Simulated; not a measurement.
## From PBEsol to G0W0: HfS3 (layers cut from the bulk crystal)

How far does one-shot GW move the PBEsol gap of HfS3 (layers cut from the bulk crystal)?

Main program and level: unnamed code; PBEsol, then G0W0 on it, plane waves, PAW.

### Step 1. Set-up

The cell holds 8 atoms: 6 S and 2 Hf. Cell: a = 5.134 Å, b = 3.599 Å, c = 38.900 Å, α = 90.0°, β = 90.0°, γ = 90.0°. It derives from HfS3. Vacuum lies along c.

The start is a generated structure, not a measured one. At the settings of the band run the largest force is still 0.07 eV/Å. Spin-orbit coupling is left out unless a step names it. The Coulomb interaction is cut off across the vacuum.

### Step 2. Relaxation

A relaxation at this level of theory: leftover forces would pass straight into the levels.

This step: DFT, PBEsol-D3(BJ), plane waves, PAW; PAW set soft_1.

File input.yaml:

```yaml
crystal:
  lattice:
    - [5.1340115123, 0.0, 0.0]
    - [0.0, 3.59888445, 0.0]
    - [0.0, 0.0, 38.9]
  atoms:
    - { symbol: S, position: [0.47284255, 0.75, 0.424772161] }
    - { symbol: S, position: [0.87569681, 0.75, 0.4248039952] }
    - { symbol: Hf, position: [0.67434611, 0.25, 0.4646330187] }
    - { symbol: S, position: [0.1742724, 0.25, 0.4878727003] }
    - { symbol: S, position: [0.67448655, 0.75, 0.5121272997] }
    - { symbol: Hf, position: [0.17441284, 0.75, 0.5353669813] }
    - { symbol: S, position: [0.97306214, 0.25, 0.5751960048] }
    - { symbol: S, position: [0.3759164, 0.25, 0.575227839] }
  periodic: [true, true, false]
kpoints:
  mp_grid: { grid: [4, 6, 1] }
hamiltonian:
  xc: pbesol
  dispersion: d3bj
  pseudopotentials: { kind: paw, paw: { folder: soft_1 }, xc_functional: pbe }
scf:
  occupations: { method: fermi_dirac, width: 0.02 }
relax:
  f_tol: 0.01
  max_steps: 100
  cell: {}
output:
  write_density: true
  write_potential: true
  elf: true
  volumetric_format: npy
```

The run is started by

```bash
dft run input.yaml --threads 4 --pin off --max-ram 17510MiB --backend cpu --events-out ev --progress --plain --runs-dir out
```

Numbers of over 12 decimals in the logs are rounded to 6 here.

The program printed:

```text
Engine: dft, x86_64-unknown-linux-gnu
Pseudopotentials: kind: paw
Pseudopotential: S, paw, valence charge 6, recommended cutoff 420 eV (normal), soft_1/S.paw
Pseudopotential: Hf, paw, valence charge 26, recommended cutoff 420 eV (normal), soft_1/Hf.paw
Functional definition: PBEsol
  exchange = pbesol_x
  correlation = pbesol_c
Crystal: 8 atoms, lattice volume = 718.744 Å³
Basis set: ecut = 420 eV, 14007 PW (Γ), exchange–correlation on 72×50×540 points (8 copies of the dense FFT grid, shifted against one another)
Bands: 53, of which v1, the nominal top of the filled ones, is band 44 counted from 1 (43 counted from 0)
Symmetry: 4 space group operations
Space group: P21/m (ITA 11), of the structure as read, at distance tolerance 9.0e-5 Å
k-points: 12 of 24
Non-local potential: S, projectors of the file, l = 0: 2, l = 1: 2, l = 2: 1
Non-local potential: Hf, projectors of the file, l = 0: 3, l = 1: 2, l = 2: 2, l = 3: 3
PAW form: soft (Blöchl's): semilocal exchange-correlation on the pseudo side does not see the compensation charge
PAW frozen core: S, regenerated for the run's functional, and the local potential with it (the file was generated under x = pbe(κ = 0.804, μ = 0.219515), c = pbe(β = 0.066725))
PAW frozen core: Hf, regenerated for the run's functional, and the local potential with it (the file was generated under x = pbe(κ = 0.804, μ = 0.219515), c = pbe(β = 0.066725))
PAW one-centre angular grid: S, 110 points (default); XC on 64 Gauss nodes
PAW one-centre angular grid: Hf, 590 points (default); XC on 64 Gauss nodes
Initial density: superposition of atomic densities (neutral atoms: chi_scale 0, normalization atom)
Initial wavefunctions: pseudopotential atomic-orbital guess
Functional: x = pbesol(κ = 0.804, μ = 0.123457), c = pbesol(β = 0.046)
SCF iter   1: F=—  HF=-36520.123279 eV  |F-HF|=—  |Δ(HF+E_count)|=         —  Δρ=2.18e-2  dr2=4.48e0  ethr=3.10e-3  ⟨swp⟩=13.3  Hψ=4013  notcnv=0
preconditioner: auto → Resta (q_TF=auto, 1.923 Å⁻¹)  ε∞=2.1  [insulator: Δε(μ)=1.467 eV  Ē_g=11.286 eV  σ=0.020 eV  W_gap=1.00  n_scr=78 (ndim 8)  ℏωp=11.8 eV  f_vac=0.752  D(μ)=0.00/eV (n_scr^D=0)  ε∞_Penn≈2.1  vacuum switching on, ρ_ref=9.2e-3 e/Å³]
SCF iter   2: F=—  HF=-36518.850484 eV  |F-HF|=—  |Δ(HF+E_count)|=    1.27e0  Δρ=9.10e-3  dr2=4.22e-1  ethr=3.10e-3  ⟨swp⟩=4.5  Hψ=1607  notcnv=0  defer=32
SCF iter   3: F=—  HF=-36518.763573 eV  |F-HF|=—  |Δ(HF+E_count)|=   8.69e-2  Δρ=4.00e-3  dr2=9.09e-2  ethr=4.80e-4  ⟨swp⟩=3.2  Hψ=1467  notcnv=0  defer=32
SCF iter   4: F=—  HF=-36518.749809 eV  |F-HF|=—  |Δ(HF+E_count)|=   1.38e-2  Δρ=1.43e-3  dr2=1.86e-2  ethr=1.03e-4  ⟨swp⟩=3.8  Hψ=1434  notcnv=0  defer=32
SCF iter   5: F=—  HF=-36518.748136 eV  |F-HF|=—  |Δ(HF+E_count)|=   1.67e-3  Δρ=4.99e-4  dr2=7.38e-3  ethr=2.11e-5  ⟨swp⟩=4.0  Hψ=1561  notcnv=0  defer=32
SCF iter   6: F=—  HF=-36518.747165 eV  |F-HF|=—  |Δ(HF+E_count)|=   9.70e-4  Δρ=1.51e-4  dr2=1.24e-4  ethr=8.39e-6  ⟨swp⟩=2.6  Hψ=983  notcnv=0  defer=32
SCF iter   7: F=—  HF=-36518.747270 eV  |F-HF|=—  |Δ(HF+E_count)|=   1.05e-4  Δρ=5.91e-5  dr2=1.92e-5  ethr=1.41e-7  ⟨swp⟩=3.1  Hψ=1545  notcnv=0  defer=32
SCF iter   8: F=—  HF=-36518.747088 eV  |F-HF|=—  |Δ(HF+E_count)|=   1.82e-4  Δρ=2.69e-5  dr2=3.85e-6  ethr=2.19e-8  ⟨swp⟩=2.2  Hψ=1172  notcnv=0  defer=32
SCF iter   9: F=—  HF=-36518.747093 eV  |F-HF|=—  |Δ(HF+E_count)|=   4.60e-6  Δρ=6.06e-6  dr2=4.18e-7  ethr=4.37e-9  ⟨swp⟩=3.8  Hψ=1567  notcnv=0  defer=32
SCF iter  10: F=-36518.747093 eV  HF=-36518.747093 eV  |F-HF|=6.89e-9  |Δ(HF+E_count)|=   5.03e-9  Δρ=1.07e-6  dr2=9.44e-9  ethr=1.14e-10  ⟨swp⟩=15.0  Hψ=6889  notcnv=0
SCF 1 converged in 10 iterations: F = -36518.747093 eV  dr2 = 9.44e-9
  greatest PAW one-centre occupation: 0.998 electrons in one spin orbital (limit 2), on the Hf atom at site 5 (counted from 0), in its partial waves of l = 3
relax step   1: F+E_penalty+E_count = -36518.74709267 eV  Δ(F+E_penalty+E_count) = +0.000e0 eV  max|allowed force component| = 3.336e-1 eV/Å  Δτ_max = 0.0000 Å  P = -3.056 N/m  Ω = 718.744 Å³  fix = [c, alpha, beta]  reactions: c -0.000 N/m; beta -0.000 N/m/rad  (10 SCF iters, dr2 threshold 1.00e-7 eV, accepted)
[...]
relax step   2: F+E_penalty+E_count = -36518.67118441 eV  Δ(F+E_penalty+E_count) = +7.591e-2 eV  max|allowed force component| = 6.290e-1 eV/Å  Δτ_max = 0.1419 Å  P = +2.177 N/m  Ω = 687.530 Å³  energy of the carried Pulay correction = +1.648e-3 eV  fix = [c, alpha, beta]  (8 SCF iters, dr2 threshold 8.00e-7 eV, rejected (line search))
[...]
relax step   3: F+E_penalty+E_count = -36518.85274756 eV  Δ(F+E_penalty+E_count) = -1.057e-1 eV  max|allowed force component| = 9.290e-2 eV/Å  Δτ_max = 0.0329 Å  P = -0.806 N/m  Ω = 695.966 Å³  energy of the carried Pulay correction = +1.195e-3 eV  fix = [c, alpha, beta]  reactions: c -0.000 N/m; beta -0.000 N/m/rad  (11 SCF iters, accepted)
[...]
relax step   4: F+E_penalty+E_count = -36518.86242612 eV  Δ(F+E_penalty+E_count) = -9.679e-3 eV  max|allowed force component| = 2.771e-2 eV/Å  Δτ_max = 0.0141 Å  P = +0.149 N/m  Ω = 686.608 Å³  energy of the carried Pulay correction = +1.698e-3 eV  fix = [c, alpha, beta]  reactions: c +0.000 N/m; beta +0.000 N/m/rad  (6 SCF iters, dr2 threshold 8.00e-7 eV, accepted)
[...]
relax step   5: F+E_penalty+E_count = -36518.86258304 eV  Δ(F+E_penalty+E_count) = -1.569e-4 eV  max|allowed force component| = 1.463e-2 eV/Å  Δτ_max = 0.0020 Å  P = -0.026 N/m  Ω = 687.050 Å³  energy of the carried Pulay correction = +1.674e-3 eV  fix = [c, alpha, beta]  reactions: c -0.000 N/m; beta -0.000 N/m/rad  (5 SCF iters, dr2 threshold 5.37e-8 eV, accepted)
[...]
relax step   6: F+E_penalty+E_count = -36518.86260780 eV  Δ(F+E_penalty+E_count) = -2.476e-5 eV  max|allowed force component| = 5.203e-4 eV/Å  Δτ_max = 0.0010 Å  P = +0.002 N/m  Ω = 687.138 Å³  energy of the carried Pulay correction = +1.669e-3 eV  fix = [c, alpha, beta]  reactions: c +0.000 N/m; beta +0.000 N/m/rad  (5 SCF iters, dr2 threshold 1.34e-8 eV, accepted)
[...]
relax step   7: F+E_penalty+E_count = -36518.86114463 eV  Δ(F+E_penalty+E_count) = +1.463e-3 eV  max|allowed force component| = 8.208e-4 eV/Å  Δτ_max = 0.0000 Å  P = -0.003 N/m  Ω = 687.138 Å³  fix = [c, alpha, beta]  reactions: c -0.000 N/m; beta -0.000 N/m/rad  stress off target by 5.77e-3 N/m on what of the cell is left free  SCF on the basis re-selected at this cell (its energy is not comparable with the rows above)  (8 SCF iters)
basis re-selected at this cell: Δ(F+E_penalty+E_count) = +1.463e-3 eV, ΔP = -0.005 N/m vs the last step (what re-selecting the basis moved, of the pressure what is left beyond the Pulay correction that the steps carried, after the strain that the cell walked since its last selection, with what the two solves' SCF thresholds leave and, on support functions, any second-order correction that the steps lacked; it is no measure of the basis error at this ecutwfc). The dense FFT grid was sized anew with the basis: this SCF ran on 36×24×270 points, the steps before it on 36×25×270, so part of this shift can come from that change (see relax.cell in the input reference). [rest of the remark cut]
SCF converged after 8 iterations
Free energy (F): -36518.861145 eV
Harris-Foulkes:  -36518.861145 eV  (|F-HF|=7.28e-11)
Internal energy: -36518.861145 eV  (E = F + TS)
E sigma→0 (E₀):  -36518.861145 eV
Fermi energy:    -5.379626 eV
--- Per-component energies (eV) ---
  E_band       = -1687.097134
  E_kinetic    = 1451.764040
  E_local      = -314891.401732  (includes V_loc(G=0)·N_el)
  E_nonlocal   = 343.773870
  E_hartree    = 156298.516158
  E_xc         = -1058.479228
  E_vxc        = -1006.454259  (∫ρ·V_xc dr)
  E_paw        = -18706.681526  (= ΣΔE_a)
  E_vpaw       = -181.811195  (= ΣTr[D̂ρ^β])
  E_aug_tail   = 0.000183  (compensation charges beyond the density's cutoff)
  E_ewald      = 140042.739958
  E_disp       = -1.966676  (pairwise vdW)
  E_core_change = 2.873809  (= ΣΔE_core)
  E_smearing   = -0.000000  (= −TS)
  E_closure    = -0.000000  (closes the sum)
  Σ components = -36518.861145   (vs F -36518.861145, Δ=0.00e0)
--- Forces (eV/Å), atoms counted from 1 ---
  atom   1  S     -0.00082085    -0.00000000    -0.00012357
  atom   2  S      0.00079016     0.00000000    -0.00038552
  atom   3  Hf     0.00001279     0.00000000     0.00027835
  atom   4  S     -0.00000244     0.00000000    -0.00011007
  atom   5  S      0.00000244    -0.00000000     0.00011007
  atom   6  Hf    -0.00001279     0.00000000    -0.00027835
  atom   7  S     -0.00079016    -0.00000000     0.00038552
  atom   8  S      0.00082085     0.00000000     0.00012357
  max |Σ_I F_I| component: 1.08e-19 eV/Å
--- 2D stress c σ (N/m, compression-positive) ---
       -0.005769      -0.000000       0.000000
       -0.000000      -0.000841       0.000000
        0.000000       0.000000      -0.000000
  P = ½ c Tr σ = -0.0033 N/m
--- Band table (eV; the first three rows and the last of 12) ---
  k-point 0: bands = [... 40 lower, -6.2825, -6.1428, -5.9533, -5.8994, -4.9466, -4.1283, -2.0009, -1.8961 (-1.8961°), ... 5 higher]
  k-point 1: bands = [... 40 lower, -6.6839, -6.5787, -6.3591, -6.3377, -4.0188, -3.3435, -2.0302, -1.8884, ... 5 higher]
  k-point 2: bands = [... 40 lower, -7.4895, -7.4302, -6.6544, -6.6510, -2.6158, -2.5382, -1.9831, -1.7095, ... 5 higher]
  k-point 11: bands = [... 40 lower, -7.5739, -7.5739, -7.0236, -7.0236, -4.4467, -4.4467, -2.2655, -2.2655, ... 5 higher]
  ° read free of the cell's end (the report's vacuum.weakly_bound_levels)
--- Relaxed structure (6 steps of the walk, 5 accepted, 1 SCFs on fresh bases) ---
  F+E_penalty+E_count = -36518.86114463 eV   max|allowed force component| = 8.208e-4 eV/Å   (the final SCF, on the basis selected at the relaxed cell)
  cell:  # Å, volume = 687.1376 Å³
    - [4.991765, 0, 0]
    - [0, 3.538669, 0]
    - [0, 0, 38.9]
  atoms:
    - { symbol: S, position: [0.464825, 0.75, 0.425159] }
    - { symbol: S, position: [0.883980, 0.75, 0.425166] }
    - { symbol: Hf, position: [0.674379, 0.250000, 0.464726] }
    - { symbol: S, position: [0.174381, 0.250000, 0.487609] }
    - { symbol: S, position: [0.674378, 0.75, 0.512391] }
    - { symbol: Hf, position: [0.174380, 0.75, 0.535274] }
    - { symbol: S, position: [0.964779, 0.250000, 0.574834] }
    - { symbol: S, position: [0.383934, 0.250000, 0.574841] }
```

Elapsed: 42 s, on 4 threads of Intel Xeon 6975P-C (Granite Rapids), shared host; peak memory 1.4 GiB.

The steps of the relaxation:

```tsv
step	energy less that of the first step (eV)	largest force component (eV/Å)	volume (Å³)
1	0.0000	0.3336	718.74
2	0.0759	0.6290	687.53
3	-0.1057	0.0929	695.97
4	-0.1153	0.0277	686.61
5	-0.1155	0.0146	687.05
6	-0.1155	0.0005	687.14
7*	-0.1141	0.0008	687.14
```

Relaxation steps marked * repeat the geometry before them on a plane-wave basis chosen anew for their cell, so energy and pressure can jump there. Relaxation step 2 was tried and not accepted.

Forces are held to the 4 operations that the run works with; a distortion that breaks them can't arise in this run.

```tsv
cell as run	before	after	change
a (Å)	5.134	4.992	-2.8 %
b (Å)	3.599	3.539	-1.7 %
```

The atoms that moved most (Å, along periodic axes as changes of fractional coordinates times the final cell, across vacuum about the mean position):

```tsv
atom	dx	dy	dz	length
S7	-0.041	0.000	-0.014	0.044
S2	0.041	0.000	0.014	0.044
S8	0.040	0.000	-0.015	0.043
S1	-0.040	0.000	0.015	0.043
S5	-0.001	0.000	0.010	0.010
S4	0.001	0.000	-0.010	0.010
```

### Step 3. The PBEsol band structure

Levels along a band path, at the cheap level, show where the edges lie and whether the meshes to come will hold them.

This step: DFT, PBEsol, plane waves, PAW; PAW set soft_1.

The cell differs from the one that the last finished run ended in (c 38.900 → 34.800 Å).

File input.yaml:

```yaml
crystal:
  lattice:
    - [4.9917651798, 0.0, 0.0]
    - [0.0, 3.5386691292, 0.0]
    - [0.0, 0.0, 34.8]
  atoms:
    - { symbol: S, position: [0.4648247669, 0.75, 0.4163416915] }
    - { symbol: S, position: [0.8839803999, 0.75, 0.4163493427] }
    - { symbol: Hf, position: [0.6743789987, 0.25, 0.4605706274] }
    - { symbol: S, position: [0.1743810998, 0.25, 0.4861492344] }
    - { symbol: S, position: [0.6743778502, 0.75, 0.5138507656] }
    - { symbol: Hf, position: [0.1743799513, 0.75, 0.5394293726] }
    - { symbol: S, position: [0.9647785501, 0.25, 0.5836506573] }
    - { symbol: S, position: [0.3839341831, 0.25, 0.5836583085] }
  periodic: [true, true, false]
kpoints:
  mp_grid: { grid: [4, 6, 1] }
  band_path:
    path: [[0, 0, 0], [0.5, 0, 0], [0.5, 0.5, 0], [0, 0.5, 0], [0, 0, 0]]
    npoints: 10
hamiltonian:
  xc: pbesol
  pseudopotentials: { kind: paw, paw: { folder: soft_1 }, xc_functional: pbe }
scf:
  occupations: { method: fermi_dirac, width: 0.02 }
  n_extra_bands: 6
output:
  eigenvalues: true
  forces: true
  stress: true
  write_density: true
  write_potential: true
  elf: true
  volumetric_format: npy
```

The program printed:

```text
[...]
Crystal: 8 atoms, lattice volume = 614.714 Å³
Basis set: ecut = 420 eV, 12035 PW (Γ), exchange–correlation on 72×48×480 points (8 copies of the dense FFT grid, shifted against one another)
Bands: 50, of which v1, the nominal top of the filled ones, is band 44 counted from 1 (43 counted from 0)
Symmetry: 4 space group operations
[...]
k-points: 12 of 24
[...]
SCF iter   1: F=—  HF=-36518.219866 eV  |F-HF|=—  |Δ(HF+E_count)|=         —  Δρ=2.31e-2  dr2=4.38e0  ethr=3.10e-3  ⟨swp⟩=13.7  Hψ=4233  notcnv=0
[...]
SCF iter  10: F=-36516.894468 eV  HF=-36516.894468 eV  |F-HF|=1.64e-9  |Δ(HF+E_count)|=   5.75e-8  Δρ=7.30e-7  dr2=5.24e-9  ethr=1.14e-10  ⟨swp⟩=27.8  Hψ=7619  notcnv=0
SCF 1 converged in 10 iterations: F = -36516.894468 eV  dr2 = 5.24e-9
[...]
NSCF: frozen V_eff on 41 k-points
WARN: The output density's exchange-correlation potential varies sharply where the density is thin. Do not read a vacuum level from v_tot or v_xc, or from such a field of the output density. On a cell that repeats whose density bears no net charge and no dipole along the vacuum's axis use v_es (v_loc + v_h of the components); under efield.dipole_correction with no amplitude use v_es + v_field, which holds any externa [...]
SCF converged after 10 iterations
Free energy (F): -36516.894468 eV
[...]
Internal energy: -36516.894468 eV  (E = F + TS)
E sigma→0 (E₀):  -36516.894468 eV
Fermi energy:    -5.379708 eV
[...]
--- Forces (eV/Å), atoms counted from 1 ---
  atom   1  S     -0.00279905    -0.00000000    -0.07164457
  atom   2  S      0.00276972     0.00000000    -0.07190340
  atom   3  Hf     0.00001254     0.00000000    -0.05414851
  atom   4  S     -0.00000309     0.00000000    -0.02018121
  atom   5  S      0.00000309    -0.00000000     0.02018121
  atom   6  Hf    -0.00001254    -0.00000000     0.05414851
  atom   7  S     -0.00276972    -0.00000000     0.07190340
  atom   8  S      0.00279905     0.00000000     0.07164457
  max |Σ_I F_I| component: 2.78e-17 eV/Å
--- 2D stress c σ (N/m, compression-positive) ---
        1.842248      -0.000000       0.000000
       -0.000000       1.840528       0.000000
        0.000000       0.000000       0.000000
  P = ½ c Tr σ = 1.8414 N/m
--- Band table (eV; the first three rows and the last of 12) ---
  k-point 0: bands = [... 40 lower, -6.2826, -6.1429, -5.9533, -5.8995, -4.9467, -4.1284, -2.0009, -1.8962 (-1.8962°), ... 2 higher]
  k-point 1: bands = [... 40 lower, -6.6839, -6.5788, -6.3591, -6.3377, -4.0189, -3.3436, -2.0303, -1.8885, ... 2 higher]
  k-point 2: bands = [... 40 lower, -7.4896, -7.4303, -6.6545, -6.6510, -2.6159, -2.5382, -1.9832, -1.7095, ... 2 higher]
  k-point 11: bands = [... 40 lower, -7.5740, -7.5740, -7.0236, -7.0236, -4.4467, -4.4467, -2.2656, -2.2656, ... 2 higher]
  ° read free of the cell's end (the report's vacuum.weakly_bound_levels)
```

The job ended after 9.7 s (4 threads; peak memory 1.4 GiB; 36 s of CPU time).

Reading the cycles: dr2 is the Hartree energy of the density residual (eV), the measure of convergence; HF is the Harris–Foulkes estimate of the energy, which meets the free energy F at convergence.

This step gave:

* filled bands: 44
* gap: 0.8548 eV
* valence top at: k = (0.200, 0.000, 0.000)
* conduction bottom at: Γ
* least direct gap: 0.9429 eV
* cell height: 34.8 Å
* thickness between outer atoms: 5.823 Å
* ionisation potential (top face): 5.802 eV
* electron affinity (top face): 4.947 eV

The gap is indirect, with the least direct gap 0.09 eV higher.

The electronic bands at the labelled points (eV, zero at the top of the highest nominally filled band):

```tsv
point	band 41	band 42	band 43	band 44	band 45	band 46	band 47	band 48
Γ	-0.48	-0.34	-0.15	-0.10	0.85	1.67	3.80	3.91
halfway	-0.68	-0.59	-0.36	-0.03	1.19	1.70	2.67	2.99
X	-0.86	-0.86	-0.28	-0.28	1.16	1.16	1.68	1.68
halfway	-1.17	-1.17	-1.03	-1.03	1.26	1.26	2.94	2.94
S	-1.77	-1.77	-1.22	-1.22	1.35	1.35	3.54	3.54
halfway	-1.55	-1.55	-1.13	-1.13	3.01	3.01	3.37	3.37
Y	-1.98	-1.98	-0.94	-0.94	3.57	3.57	4.19	4.19
halfway	-1.26	-1.10	-0.80	-0.72	2.49	2.90	3.90	4.03
Γ	-0.48	-0.34	-0.15	-0.10	0.85	1.67	3.80	3.91
```

ELF in the ca plane at fractional y = 0.250, with atoms of Hf and S within 0.2 Å of it. It is the smooth field of the valence electrons, not physical close to the nuclei.

Ten even steps from '0' (0.00) to '9' (0.93), each cell a mean:
```
00000000000000000000110125764201488206997410
00000000000000000001111232211000278659997410
00000000000000000000113787400000036788863100
00000000000000000000016898611100001233210000
00000000000000000000016898611100001233210000
00000000000000000000113677300000036788864100
00000000000000000001111232221000378659997410
00000000000000000000110135764211488206997410
00000000000000000000000379987631488315985200
00000000000000000000001588437852256667752000
00000000000000000000001686006862135677521000
00000000000000000000001588537852256667752000
00000000000000000000000379987531488305986200
```
Columns run along c (16.0 Å, from fractional 0.21 to 0.67 of the cell), rows up along a (5.0 Å). Atoms in or near the plane, at fractional coordinates: Hf at (0.46, 0.67), S at (0.49, 0.17), S at (0.58, 0.96), S at (0.58, 0.38).

Valence density in the ca plane at fractional y = 0.250, with atoms of Hf and S within 0.2 Å of it. It is the smooth field of the valence electrons, not physical close to the nuclei.

Values in e/Å³, 7 rows by 16 columns, each cell a mean:
```
 0  0  0  0  0  0  0  0  0  0  0  0  1  1  0  0
 0  0  0  0  0  0  0  0  9  6  0  0  0  0  0  0
 0  0  0  0  0  0  0  0 14 10  0  0  0  0  0  0
 0  0  0  0  0  0  0  0  1  1  0  0  1  1  0  0
 0  0  0  0  0  0  0  0  0  1  0  0  1  1  0  0
 0  0  0  0  0  0  0  0  0  1  1  0  1  1  0  0
 0  0  0  0  0  0  0  0  0  1  1  0  1  1  0  0
```
Columns run along c (16.0 Å, from fractional 0.21 to 0.67 of the cell), rows up along a (5.0 Å). Atoms in or near the plane, at fractional coordinates: Hf at (0.46, 0.67), S at (0.49, 0.17), S at (0.58, 0.96), S at (0.58, 0.38).

(Continued in part 2 of 2.)

[Paths, hosts, dates, memory and timing lines, banners, echoed tables and standing remarks are left out of the program output.]

[Logs are printed without paths, hosts, clocks, repeated set-up lines and the standing remarks that a program may print on its own settings, such as how far it seeks lower states.]

[Runs of the session that timed out or met a known fault of the program may be left out.]

[Cells called generated may have been cut or substituted from an entry of the Crystallography Open Database or the Materials Project.]

[Hosts, paths, dates, database ids (printed as entryN), source tags and the programs' standing remarks are cut or masked in the printed files.]
